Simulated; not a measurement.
# SiC (F-43m): Cl_C, q = +1

One charge state (+1) of a substitutional impurity in SiC (F-43m), run in a cell of 54 host atoms with 1 C taken out and 1 Cl put in.

Calculated with an electronic-structure code; plane-wave PAW DFT, r2SCAN; relaxation and single points of a defect supercell at fixed charge in a uniform background.

### Step 1. Set-up

The cell holds 54 atoms: 27 Si, 26 C and 1 Cl. Its edges and angles: a = 9.242 Å, b = 9.242 Å, c = 9.242 Å, α = 60.0°, β = 60.0°, γ = 60.0°. It derives from SiC (space group F-43m). Nearest the centre at fractional (0.417, 0.417, 0.417): Cl28 at 0.00 Å, Si29 at 1.89 Å, Si33 at 1.89 Å, Si45 at 1.89 Å, Si27 at 1.89 Å, C46 at 3.08 Å, C34 at 3.08 Å, C16 at 3.08 Å. The cell carries charge +1.

Screening for the image-charge correction: ε∞ = 7.06, ε0 = 10.43, computed on the host (DFPT, PBEsol, on the r2SCAN cell), and a cell off the functional's own equilibrium shifts the ionic part.

The cell's shortest repeat is 9.2 Å.

The total moment is held at 2 μB.

### Step 2. Geometry, r2SCAN

Each atom starts 0.05 Å or so off its site in a random direction: a symmetric start keeps its symmetry, and would miss off-centre moves and Jahn–Teller distortions. Forces are taken on a 2×2×2 shifted mesh. The cell holds 1 electron fewer than the neutral one, with a uniform background that keeps it neutral on the whole. The moment is locked at 2 μB to get this spin state; other moments, where tried, are runs of their own.

qp1_M2.relax/input.yaml

```yaml
crystal:
  lattice:
    - [0.0, 6.53488873, 6.53488873]
    - [6.53488873, 0.0, 6.53488873]
    - [6.53488873, 6.53488873, 0.0]
  atoms:
    - { symbol: Si, position: [0.0, 0.0, 0.0] }
    - { symbol: C, position: [0.08333333, 0.08333333, 0.08333333] }
    - { symbol: Si, position: [0.0, 0.0, 0.33333333] }
    - { symbol: C, position: [0.08333333, 0.08333333, 0.41666667] }
    - { symbol: Si, position: [0.0, 0.0, 0.66666667] }
    - { symbol: C, position: [0.08333333, 0.08333333, 0.75] }
    - { symbol: Si, position: [0.0, 0.33333333, 0.0] }
    - { symbol: C, position: [0.08333333, 0.41666667, 0.08333333] }
    - { symbol: Si, position: [0.0, 0.33333333, 0.33333333] }
    - { symbol: C, position: [0.08333333, 0.41666667, 0.41666667] }
    - { symbol: Si, position: [0.0, 0.33333333, 0.66666667] }
    - { symbol: C, position: [0.08333333, 0.41666667, 0.75] }
    - { symbol: Si, position: [0.0, 0.66666667, 0.0] }
    - { symbol: C, position: [0.08333333, 0.75, 0.08333333] }
    - { symbol: Si, position: [0.0, 0.66666667, 0.33333333] }
    - { symbol: C, position: [0.08333333, 0.75, 0.41666667] }
    - { symbol: Si, position: [0.0, 0.66666667, 0.66666667] }
    - { symbol: C, position: [0.08333333, 0.75, 0.75] }
    - { symbol: Si, position: [0.33333333, 0.0, 0.0] }
    - { symbol: C, position: [0.41666667, 0.08333333, 0.08333333] }
    - { symbol: Si, position: [0.33333333, 0.0, 0.33333333] }
    - { symbol: C, position: [0.41666667, 0.08333333, 0.41666667] }
    - { symbol: Si, position: [0.33333333, 0.0, 0.66666667] }
    - { symbol: C, position: [0.41666667, 0.08333333, 0.75] }
    - { symbol: Si, position: [0.33333333, 0.33333333, 0.0] }
    - { symbol: C, position: [0.41666667, 0.41666667, 0.08333333] }
    - { symbol: Si, position: [0.33333333, 0.33333333, 0.33333333] }
    - { symbol: Cl, position: [0.41666667, 0.41666667, 0.41666667] }
    - { symbol: Si, position: [0.33333333, 0.33333333, 0.66666667] }
    - { symbol: C, position: [0.41666667, 0.41666667, 0.75] }
    - { symbol: Si, position: [0.33333333, 0.66666667, 0.0] }
    - { symbol: C, position: [0.41666667, 0.75, 0.08333333] }
    - { symbol: Si, position: [0.33333333, 0.66666667, 0.33333333] }
    - { symbol: C, position: [0.41666667, 0.75, 0.41666667] }
    - { symbol: Si, position: [0.33333333, 0.66666667, 0.66666667] }
    - { symbol: C, position: [0.41666667, 0.75, 0.75] }
    - { symbol: Si, position: [0.66666667, 0.0, 0.0] }
    - { symbol: C, position: [0.75, 0.08333333, 0.08333333] }
    - { symbol: Si, position: [0.66666667, 0.0, 0.33333333] }
    - { symbol: C, position: [0.75, 0.08333333, 0.41666667] }
    - { symbol: Si, position: [0.66666667, 0.0, 0.66666667] }
    - { symbol: C, position: [0.75, 0.08333333, 0.75] }
    - { symbol: Si, position: [0.66666667, 0.33333333, 0.0] }
    - { symbol: C, position: [0.75, 0.41666667, 0.08333333] }
    - { symbol: Si, position: [0.66666667, 0.33333333, 0.33333333] }
    - { symbol: C, position: [0.75, 0.41666667, 0.41666667] }
    - { symbol: Si, position: [0.66666667, 0.33333333, 0.66666667] }
    - { symbol: C, position: [0.75, 0.41666667, 0.75] }
    - { symbol: Si, position: [0.66666667, 0.66666667, 0.0] }
    - { symbol: C, position: [0.75, 0.75, 0.08333333] }
    - { symbol: Si, position: [0.66666667, 0.66666667, 0.33333333] }
    - { symbol: C, position: [0.75, 0.75, 0.41666667] }
    - { symbol: Si, position: [0.66666667, 0.66666667, 0.66666667] }
    - { symbol: C, position: [0.75, 0.75, 0.75] }
  host:
    repeats: [3, 3, 3]
    atoms:
      - { symbol: Si, position: [0.0, 0.0, 0.0] }
      - { symbol: C, position: [0.25, 0.25, 0.25] }
total_charge: 1
basis:
  ecutwfc: 500
  xc_grid: 2
hamiltonian:
  xc: r2scan
  pseudopotentials: { kind: paw, paw: { folder: soft_1 } }
kpoints:
  mp_grid: { grid: [2, 2, 2], shift: [0.5, 0.5, 0.5] }
magnetization:
  spin_polarized: true
  initial_magnetization: 2
  spin_locking: { lock_magnetization: hard }
scf:
  occupations: { method: fixed }
  max_iter: 100
output:
  forces: true
  charged_corrections:
    epsilon: 7.06
    static_epsilon: 10.43
    defect_position: [0.416667, 0.416667, 0.416667]
relax:
  f_tol: 0.02
  max_steps: 80
  random_displacement: { amplitude: 0.05, seed: 7179 }
checkpoint:
  write: "../qp1_M2.relax.run"
  compress: false
  write_wavefunctions: true
  write_every: 100000
```

The run is started by

```
> dft run input.yaml --threads 4 --pin off --max-ram 7536MiB --backend cpu --events-out ev --progress --plain --runs-dir out
```

Numbers of over 12 decimals in the logs are rounded to 6 here.

The program printed:

```text
[... repeated set-up lines and file paths are left out, and long positions are rounded to six places ...]
Warning: This run holds its total moment fixed (magnetization.spin_locking.lock_magnetization: hard) and mixes its density by anderson or broyden (scf.mixing.algorithm, typed or taken by auto). [...]
Engine: dft, x86_64-unknown-linux-gnu
Pseudopotentials: kind: paw
Pseudopotential: Si, paw, valence charge 4, recommended cutoff 500 eV (meta_gga), soft_1/Si.paw
Pseudopotential: C, paw, valence charge 4, recommended cutoff 500 eV (meta_gga), soft_1/C.paw
Pseudopotential: Cl, paw, valence charge 7, recommended cutoff 500 eV (meta_gga), soft_1/Cl.paw
Functional definition: r2SCAN
  parameter k0 = 0.174
  parameter k1 = 0.065
  parameter a1 = 4.9479
  exchange = r2scan_x(k0 = k0, k1 = k1, a1 = a1)
  correlation = r2scan_c
Crystal: 54 atoms, lattice volume = 558.142 Å³
Basis set: ecut = 500 eV, 14163 PW (Γ), exchange–correlation on 144×144×144 points (8 copies of the dense FFT grid, shifted against one another)
Bands: 164, of which v1, the nominal top of the filled ones, is band 109 counted from 1 (108 counted from 0)
Symmetry: 1 space group operations
k-points: 4 of 8 (time reversal used)
Non-local potential: Si, projectors of the file, l = 0: 2, l = 1: 2, l = 2: 1
Non-local potential: C, projectors of the file, l = 0: 2, l = 1: 2, l = 2: 1
Non-local potential: Cl, projectors of the file, l = 0: 2, l = 1: 2, l = 2: 1
PAW form: soft (Blöchl's): semilocal exchange-correlation on the pseudo side does not see the compensation charge
PAW frozen core: Si, regenerated for the run's functional (the file was generated under x = pbe(κ = 0.804, μ = 0.219515), c = pbe(β = 0.066725))
PAW frozen core: C, regenerated for the run's functional (the file was generated under x = pbe(κ = 0.804, μ = 0.219515), c = pbe(β = 0.066725))
PAW frozen core: Cl, regenerated for the run's functional (the file was generated under x = pbe(κ = 0.804, μ = 0.219515), c = pbe(β = 0.066725))
PAW one-centre angular grid: Si, 302 points (default); XC on 160 Gauss nodes
PAW one-centre angular grid: C, 302 points (default); XC on 219 of its mesh's 2255 points in the sphere
PAW one-centre angular grid: Cl, 302 points (default); XC on 160 Gauss nodes
Initial density: superposition of atomic densities (chi_scale 0.1, normalization cell, long waves kept (reshape's long-wave potential 0.29 eV rms))
Starting moments: Σ|m| = 2 μB on 54 of 54 sites
Initial wavefunctions: pseudopotential atomic-orbital guess
Functional: x = r2scan, c = r2scan; τ floored in thin density (d = 2e-4 eV/Å³)
SCF iter   1: F=—  HF=-24945.650541 eV  |F-HF|=—  |Δ(HF+E_count)|=         —  Δρ=7.67e-2 (↑7.46e-2 ↓7.67e-2)  dr2=2.00e2  dr2_τ=3.91e0  dr2_m=1.58e-2  M=2.000 μB ∫|m|=2.000 μB  β_m=1.20  ethr=3.10e-3  ⟨swp⟩=5.0  Hψ=4571  notcnv=0  defer=400
preconditioner: auto → Resta (q_TF=auto, 2.333 Å⁻¹)  ε∞=3.8  [insulator: Δε(μ)=0.030 eV  Ē_g=13.802 eV  n_scr=112 (ndim 8)  ℏωp=23.2 eV  f_vac=0.000  ε∞_Penn≈3.8]
spin=Collinear: Resta preconditioning applied to the charge; magnetization (m = ρ↑ − ρ↓) channel mixes plain (no charge-response kernel on spin).
SCF iter   2: F=—  HF=-24906.900353 eV  |F-HF|=—  |Δ(HF+E_count)|=    3.88e1  Δρ=4.40e-2 (↑4.33e-2 ↓4.40e-2)  dr2=6.54e1  dr2_τ=2.27e-1  dr2_m=1.06e-2  M=2.000 μB ∫|m|=2.025 μB  β_m=1.20  ethr=3.10e-3  ⟨swp⟩=4.0  Hψ=2458  notcnv=0  defer=414  κ⁻¹=1.0e0(r=1)
SCF iter   3: F=—  HF=-24894.290589 eV  |F-HF|=—  |Δ(HF+E_count)|=    1.26e1  Δρ=1.66e-2 (↑1.66e-2 ↓1.61e-2)  dr2=4.27e0  dr2_τ=3.23e-2  dr2_m=2.20e-2  M=2.000 μB ∫|m|=2.132 μB  β_m=1.20  ethr=3.10e-3  ⟨swp⟩=6.8  Hψ=4147  notcnv=0  defer=423  κ⁻¹=5.4e-2(r=2)
SCF iter   4: F=—  HF=-24894.630699 eV  |F-HF|=—  |Δ(HF+E_count)|=   3.40e-1  Δρ=1.21e-2 (↑1.21e-2 ↓1.21e-2)  dr2=2.30e0  dr2_τ=9.41e-3  dr2_m=6.58e-4  M=2.000 μB ∫|m|=2.073 μB  β_m=1.20  ethr=1.96e-3  ⟨swp⟩=2.8  Hψ=1378  notcnv=0  defer=421  κ⁻¹=3.5e-3(r=3)
SCF iter   5: F=—  HF=-24894.938258 eV  |F-HF|=—  |Δ(HF+E_count)|=   3.08e-1  Δρ=2.71e-3 (↑2.36e-3 ↓2.71e-3)  dr2=1.97e-1  dr2_τ=2.51e-3  dr2_m=2.87e-3  M=2.000 μB ∫|m|=2.065 μB  β_m=1.20  ethr=1.06e-3  ⟨swp⟩=4.5  Hψ=1752  notcnv=0  defer=423  κ⁻¹=4.0e-4(r=4)
SCF iter   6: F=—  HF=-24894.946430 eV  |F-HF|=—  |Δ(HF+E_count)|=   8.17e-3  Δρ=1.63e-3 (↑1.63e-3 ↓1.57e-3)  dr2=5.32e-2  dr2_τ=2.60e-4  dr2_m=1.39e-4  M=2.000 μB ∫|m|=2.061 μB  β_m=1.20  ethr=9.04e-5  ⟨swp⟩=4.5  Hψ=2127  notcnv=0  defer=424  κ⁻¹=2.1e-4(r=5)
SCF iter   7: F=—  HF=-24894.950363 eV  |F-HF|=—  |Δ(HF+E_count)|=   3.93e-3  Δρ=5.24e-4 (↑5.24e-4 ↓5.05e-4)  dr2=3.62e-3  dr2_τ=4.52e-5  dr2_m=1.27e-4  M=2.000 μB ∫|m|=2.061 μB  β_m=1.20  ethr=2.44e-5  ⟨swp⟩=5.1  Hψ=1849  notcnv=0  defer=424  κ⁻¹=3.2e-5(r=6)
SCF iter   8: F=—  HF=-24894.951387 eV  |F-HF|=—  |Δ(HF+E_count)|=   1.02e-3  Δρ=3.32e-4 (↑3.32e-4 ↓3.17e-4)  dr2=1.49e-3  dr2_τ=1.00e-5  dr2_m=7.78e-6  M=2.000 μB ∫|m|=2.060 μB  β_m=1.20  ethr=1.66e-6  ⟨swp⟩=3.0  Hψ=2222  notcnv=0  defer=424  κ⁻¹=3.4e-6(r=7)
SCF iter   9: F=—  HF=-24894.951817 eV  |F-HF|=—  |Δ(HF+E_count)|=   4.31e-4  Δρ=1.29e-4 (↑1.17e-4 ↓1.29e-4)  dr2=1.95e-4  dr2_τ=1.93e-6  dr2_m=4.50e-6  M=2.000 μB ∫|m|=2.059 μB  β_m=1.20  ethr=6.85e-7  ⟨swp⟩=2.8  Hψ=1811  notcnv=0  defer=424  κ⁻¹=9.2e-7(r=8)
SCF iter  10: F=—  HF=-24894.951938 eV  |F-HF|=—  |Δ(HF+E_count)|=   1.21e-4  Δρ=3.33e-5 (↑3.26e-5 ↓3.33e-5)  dr2=1.86e-5  dr2_τ=1.34e-7  dr2_m=7.01e-7  M=2.000 μB ∫|m|=2.059 μB  β_m=1.20  ethr=8.95e-8  ⟨swp⟩=2.9  Hψ=1753  notcnv=0  defer=424  κ⁻¹=2.9e-7(r=8)
SCF iter  11: F=—  HF=-24894.951943 eV  |F-HF|=—  |Δ(HF+E_count)|=   4.78e-6  Δρ=1.76e-5 (↑1.72e-5 ↓1.76e-5)  dr2=5.90e-6  dr2_τ=2.35e-8  dr2_m=5.12e-8  M=2.000 μB ∫|m|=2.059 μB  β_m=1.20  ethr=4.59e-9  ⟨swp⟩=4.6  Hψ=3920  notcnv=0  κ⁻¹=1.3e-6(r=8)
SCF iter  12: F=-24894.951944 eV  HF=-24894.951943 eV  |F-HF|=1.88e-7  |Δ(HF+E_count)|=   1.67e-7  Δρ=7.46e-6 (↑7.46e-6 ↓7.30e-6)  dr2=8.76e-7  dr2_τ=8.08e-9  dr2_m=3.12e-8  M=2.000 μB ∫|m|=2.059 μB  ethr=2.71e-9  ⟨swp⟩=4.0  Hψ=3104  notcnv=0
SCF 1 converged in 12 iterations: F = -24894.951944 eV  dr2 = 8.76e-7
  greatest PAW one-centre occupation: 0.924 electrons in one spin orbital (limit 2), on the Cl atom at site 27 (counted from 0), in its partial waves of l = 0
relax step   1: F+E_penalty+E_count = -24894.95194360 eV  Δ(F+E_penalty+E_count) = +0.000e0 eV  max|allowed force component| = 6.214e0 eV/Å  Δτ_max = 0.0000 Å  (12 SCF iters, dr2 threshold 1.00e-5 eV, accepted)
[... the SCF cycles and remarks between the steps are left out from here to the last step ...]
[...]
SCF iter   1: F=—  HF=-24903.420035 eV  |F-HF|=—  |Δ(HF+E_count)|=         —  Δρ=3.43e-5 (↑3.43e-5 ↓3.20e-5)  dr2=3.03e-5  dr2_τ=5.80e-6  dr2_m=8.04e-7  M=2.000 μB ∫|m|=2.106 μB  β_m=1.20  ethr=9.17e-8  ⟨swp⟩=4.5  Hψ=2610  notcnv=0  defer=424
SCF iter   2: F=—  HF=-24903.419819 eV  |F-HF|=—  |Δ(HF+E_count)|=   2.16e-4  Δρ=2.32e-5 (↑2.32e-5 ↓2.18e-5)  dr2=1.40e-5  dr2_τ=1.89e-8  dr2_m=4.75e-8  M=2.000 μB ∫|m|=2.106 μB  β_m=1.20  ethr=1.39e-8  ⟨swp⟩=2.0  Hψ=2212  notcnv=0  defer=417  κ⁻¹=1.0e0(r=1)
SCF iter   3: F=—  HF=-24903.419817 eV  |F-HF|=—  |Δ(HF+E_count)|=   2.60e-6  Δρ=1.22e-5 (↑1.12e-5 ↓1.22e-5)  dr2=3.17e-6  dr2_τ=6.21e-9  dr2_m=1.11e-8  M=2.000 μB ∫|m|=2.106 μB  β_m=1.20  ethr=6.44e-9  ⟨swp⟩=2.0  Hψ=1550  notcnv=0  defer=417  κ⁻¹=2.0e-1(r=2)
SCF iter   4: F=—  HF=-24903.419817 eV  |F-HF|=—  |Δ(HF+E_count)|=   1.76e-7  Δρ=4.49e-6 (↑4.06e-6 ↓4.49e-6)  dr2=3.41e-7  dr2_τ=1.19e-9  dr2_m=7.41e-9  M=2.000 μB ∫|m|=2.106 μB  β_m=1.20  ethr=1.46e-9  ⟨swp⟩=2.0  Hψ=1576  notcnv=0  defer=417  κ⁻¹=1.1e-2(r=3)
SCF iter   5: F=—  HF=-24903.419817 eV  |F-HF|=—  |Δ(HF+E_count)|=   9.62e-8  Δρ=2.30e-6 (↑2.30e-6 ↓2.28e-6)  dr2=1.12e-7  dr2_τ=3.53e-10  dr2_m=3.44e-10  M=2.000 μB ∫|m|=2.106 μB  β_m=1.20  ethr=4.59e-11  ⟨swp⟩=4.8  Hψ=3941  notcnv=0  κ⁻¹=2.1e-3(r=4)
SCF iter   6: F=—  HF=-24903.419817 eV  |F-HF|=—  |Δ(HF+E_count)|=   2.41e-8  Δρ=8.69e-7 (↑7.98e-7 ↓8.69e-7)  dr2=1.24e-8  dr2_τ=6.60e-11  dr2_m=4.43e-10  M=2.000 μB ∫|m|=2.106 μB  β_m=1.20  ethr=4.59e-11  ⟨swp⟩=4.0  Hψ=3726  notcnv=0  κ⁻¹=4.3e-4(r=5)
SCF iter   7: F=-24903.419817 eV  HF=-24903.419817 eV  |F-HF|=1.82e-10  |Δ(HF+E_count)|=   4.89e-9  Δρ=4.62e-7 (↑4.62e-7 ↓4.58e-7)  dr2=4.81e-9  dr2_τ=1.61e-11  dr2_m=3.50e-11  M=2.000 μB ∫|m|=2.106 μB  ethr=5.68e-12  ⟨swp⟩=3.1  Hψ=2648  notcnv=0
SCF 11 converged in 7 iterations: F = -24903.419817 eV  dr2 = 4.81e-9
relax step  11: F+E_penalty+E_count = -24903.41981667 eV  Δ(F+E_penalty+E_count) = -5.194e-5 eV  max|allowed force component| = 3.662e-3 eV/Å  Δτ_max = 0.0013 Å  (7 SCF iters, accepted)
NSCF: frozen V_eff on 4 k-points
the band table was solved once a step of the walk had ended and its energy, with any forces and stress, was formed, with the checks that follow a solve (7768 applications of the Hamiltonian). They found nothing against the state; [...]
iter 1 solved again at ethr=2.21e-12 eV; its pass at ethr=3.10e-3 eV (dr2=4.83e-9 eV) is discarded
SCF iter   1: F=—  HF=-24903.419817 eV  |F-HF|=—  |Δ(HF+E_count)|=         —  Δρ=4.62e-7 (↑4.62e-7 ↓4.58e-7)  dr2=4.81e-9  dr2_τ=1.61e-11  dr2_m=3.53e-11  M=2.000 μB ∫|m|=2.106 μB  β_m=1.20  ethr=2.21e-12  ⟨swp⟩=2.2  Hψ=4524  notcnv=0
SCF iter   2: F=-24903.419817 eV  HF=-24903.419817 eV  |F-HF|=1.06e-10  |Δ(HF+E_count)|=  3.42e-10  Δρ=3.39e-7 (↑3.31e-7 ↓3.39e-7)  dr2=2.57e-9  dr2_τ=8.18e-12  dr2_m=1.74e-12  M=2.000 μB ∫|m|=2.106 μB  ethr=2.20e-12  ⟨swp⟩=2.0  Hψ=2109  notcnv=0
SCF 12 converged in 2 iterations: F = -24903.419817 eV  dr2 = 2.57e-9
NSCF: frozen V_eff on 4 k-points
the band table was solved once a step of the walk had ended and its energy, with any forces and stress, was formed, with the checks that follow a solve (4886 applications of the Hamiltonian). They found nothing against the state; [...]
SCF converged after 2 iterations
Stability not checked: this state was not tested for a lower state beside it, because the mixer in use, unlike msr1, does not test its closes by its own steps (another_mixer; see scf.mixing.algorithm and scf.lower_state_search)
Magnetization: 2.0000 μB (110.0000 up, 108.0000 down)
Absolute magnetization: 2.1099 μB (∫|ρ↑−ρ↓|, with the PAW one-centre terms)
Spin contamination: 0.0100 ħ² per cell (⟨S²⟩ above its minimum at these occupations)
Per-site moments (μB) at R_I (Å): [(0.00274581, 0.776839), (0.010054, 0.773896), (0.00586346, 0.773391), [... 51 left out ...]
Free energy (F): -24903.419817 eV
Harris-Foulkes:  -24903.419817 eV  (|F-HF|=1.06e-10)
Internal energy: -24903.419817 eV  (E = F + TS)
E sigma→0 (E₀):  -24903.419817 eV
Fermi energy:    11.634212 (↑ 11.740144, ↓ 9.374022) eV
--- Per-component energies (eV) ---
  E_band       = 706.456519
  E_kinetic    = 3683.535442
  E_local      = -2613.689375  (includes V_loc(G=0)·N_el)
  E_nonlocal   = 1196.177874
  E_hartree    = 889.170227
  E_xc         = -2792.704591
  E_vxc        = -3240.809016  (∫ρ·V_xc dr)
  E_paw        = -17303.831429  (= ΣΔE_a)
  E_vpaw       = -248.204351  (= ΣTr[D̂ρ^β])
  E_aug_tail   = 0.000410  (compensation charges beyond the density's cutoff)
  E_vtau       = 151.105169  (kinetic-family band-sum trace: ∫τ·v_τ [+ j·A + Jᵃ·Aᵃ] dr)
  E_ewald      = -7959.234153
  E_core_change = -2.844221  (= ΣΔE_core)
  E_smearing   = -0.000000  (= −TS)
  E_closure    = -0.000000  (closes the sum)
  E_deformation_potential = 18.252681  (in the stress; not in F)
  Σ components = -24903.419817   (vs F -24903.419817, Δ=0.00e0)
--- Forces (eV/Å), atoms counted from 1 ---
  atom   1  Si     0.00076881     0.00076583     0.00092784
  atom   2  C     -0.00063357    -0.00029659    -0.00098127
  [... 9 atoms left out ...]
  atom  12  C      0.00041132    -0.00092615    -0.00053169
  [... 3 atoms left out ...]
  atom  16  C     -0.00014509    -0.00027323    -0.00038475
  [... 10 atoms left out ...]
  atom  27  Si     0.00171984     0.00178132     0.00102349
  atom  28  Cl     0.00156964    -0.00062514     0.00088207
  atom  29  Si    -0.00136219    -0.00139253     0.00361086
  atom  30  C     -0.00091540    -0.00038513     0.00148852
  [... 2 atoms left out ...]
  atom  33  Si     0.00051255     0.00222698    -0.00093737
  atom  34  C     -0.00001266     0.00088452     0.00077875
  [... 10 atoms left out ...]
  atom  45  Si     0.00086184     0.00141830     0.00121667
  atom  46  C      0.00195405    -0.00132308    -0.00044390
  [... 8 atoms left out ...]
  max |Σ_I F_I| component: 3.61e-3 eV/Å
--- Charged-cell corrections in eV (Makov–Payne, q = +1.000 e, ε = 10.430) ---
  F (periodic)     = -24903.419817  (uncorrected; the corrections below are reported, never added to it)
  E_corr1          = +0.242156  (monopole, q²α_M/2εL)
  F Makov-Payne    = -24903.177660  (F + E_corr1; no measured alignment; for a localised charge, not one spread in a band: unchecked)
  no potential alignment in this run, which stands beside a crystal: run the host's input off dft write-host-input, and read the two finished runs by dft place-levels (neither reads a slab, a wire or a sheet, whose cell leaves a vacuum)
--- Band table (eV; the first three rows and the last of 8) ---
  k-point 0 ↑: bands = ["-9.6666", "-6.4734", "-5.4857", "-4.9514", [... 156 left out ...] "18.3677", "18.4015", "18.4352", "18.5193"]
  k-point 1 ↑: bands = ["-9.6642", "-6.1967", "-5.7985", "-5.4236", [... 156 left out ...] "18.1575", "18.1780", "18.2932", "18.3637"]
  [... further k-points left out ...]
--- Relaxed structure (11 steps of the walk, 11 accepted, 0 SCFs on fresh bases) ---
  F+E_penalty+E_count = -24903.41981667 eV   max|allowed force component| = 3.662e-3 eV/Å
  atoms:
    - { symbol: Si, position: [0.000293, 0.000448, -0.001406] }
    - { symbol: C, position: [0.082725, 0.082884, 0.083318] }
    [... 9 atoms left out ...]
    - { symbol: C, position: [0.078380, 0.420311, 0.748810] }
    [... 3 atoms left out ...]
    - { symbol: C, position: [0.082387, 0.751198, 0.415954] }
    [... 10 atoms left out ...]
    - { symbol: Si, position: [0.309771, 0.309931, 0.307085] }
    - { symbol: Cl, position: [0.415817, 0.415957, 0.416879] }
    - { symbol: Si, position: [0.311061, 0.311214, 0.734887] }
    - { symbol: C, position: [0.419679, 0.419836, 0.749172] }
    [... 2 atoms left out ...]
    - { symbol: Si, position: [0.320714, 0.709931, 0.317425] }
    - { symbol: C, position: [0.417878, 0.752106, 0.415601] }
    [... 10 atoms left out ...]
    - { symbol: Si, position: [0.709745, 0.320877, 0.317438] }
    - { symbol: C, position: [0.751960, 0.418029, 0.415598] }
    [... 8 atoms left out ...]
```

Wall time 3.7 min (4 threads of Intel Xeon 6975P-C (Granite Rapids), shared host); peak memory 3.4 GiB.

Step by step:

```csv
step,energy less that of the first step (eV),largest force component (eV/Å)
1,0.0000,6.2142
2,-5.7010,3.4210
3,-8.1647,1.1014
4,-8.3370,0.4688
5,-8.4177,0.4134
6,-8.4483,0.3104
7,-8.4624,0.1339
8,-8.4671,0.0635
9,-8.4678,0.0176
10,-8.4678,0.0176
11,-8.4679,0.0037
```

The atoms that moved most (Å, from the sites as typed, ahead of the random displacement, the mean shift of all atoms taken out):

```csv
atom,dx,dy,dz,length
Si27,-0.321,-0.321,-0.312,0.551
Si29,0.305,0.305,-0.296,0.523
Si33,0.183,-0.182,0.195,0.323
Si45,-0.181,0.182,0.195,0.323
C10,0.039,-0.020,-0.016,0.047
C22,-0.020,0.039,-0.016,0.047
C26,-0.018,-0.018,0.039,0.046
C30,0.019,0.019,0.035,0.044
```

The largest force component ends at 0.0037 eV/Å, within the tolerance of 0.02 eV/Å. The energy fell by 8.47 eV, counted from the randomly displaced start.

Neighbours of Cl28 at the end:

```csv
atom,distance (Å)
Si45,2.218
Si33,2.218
Si29,2.400
Si27,2.429
C40,3.090
C16,3.090
C24,3.093
C12,3.093
C22,3.096
C10,3.096
C30,3.107
C26,3.107
C44,3.110
C32,3.110
C46,3.110
C34,3.110
```

(Continued in part 2 of 2.)

[Logs are printed without paths, hosts, clocks, repeated set-up lines and the standing remarks that a program may print on its own settings, such as how far it seeks lower states.]

[Hosts, paths, dates, database ids (printed as entryN), source tags and the programs' standing remarks are cut or masked in the printed files.]

[A defect's name tells the site on which it was built; relaxed atoms can leave that site.]

[For some hosts the program warned that the k-mesh of the response run may be too coarse for force constants and the static dielectric constant; such warnings are not shown here.]
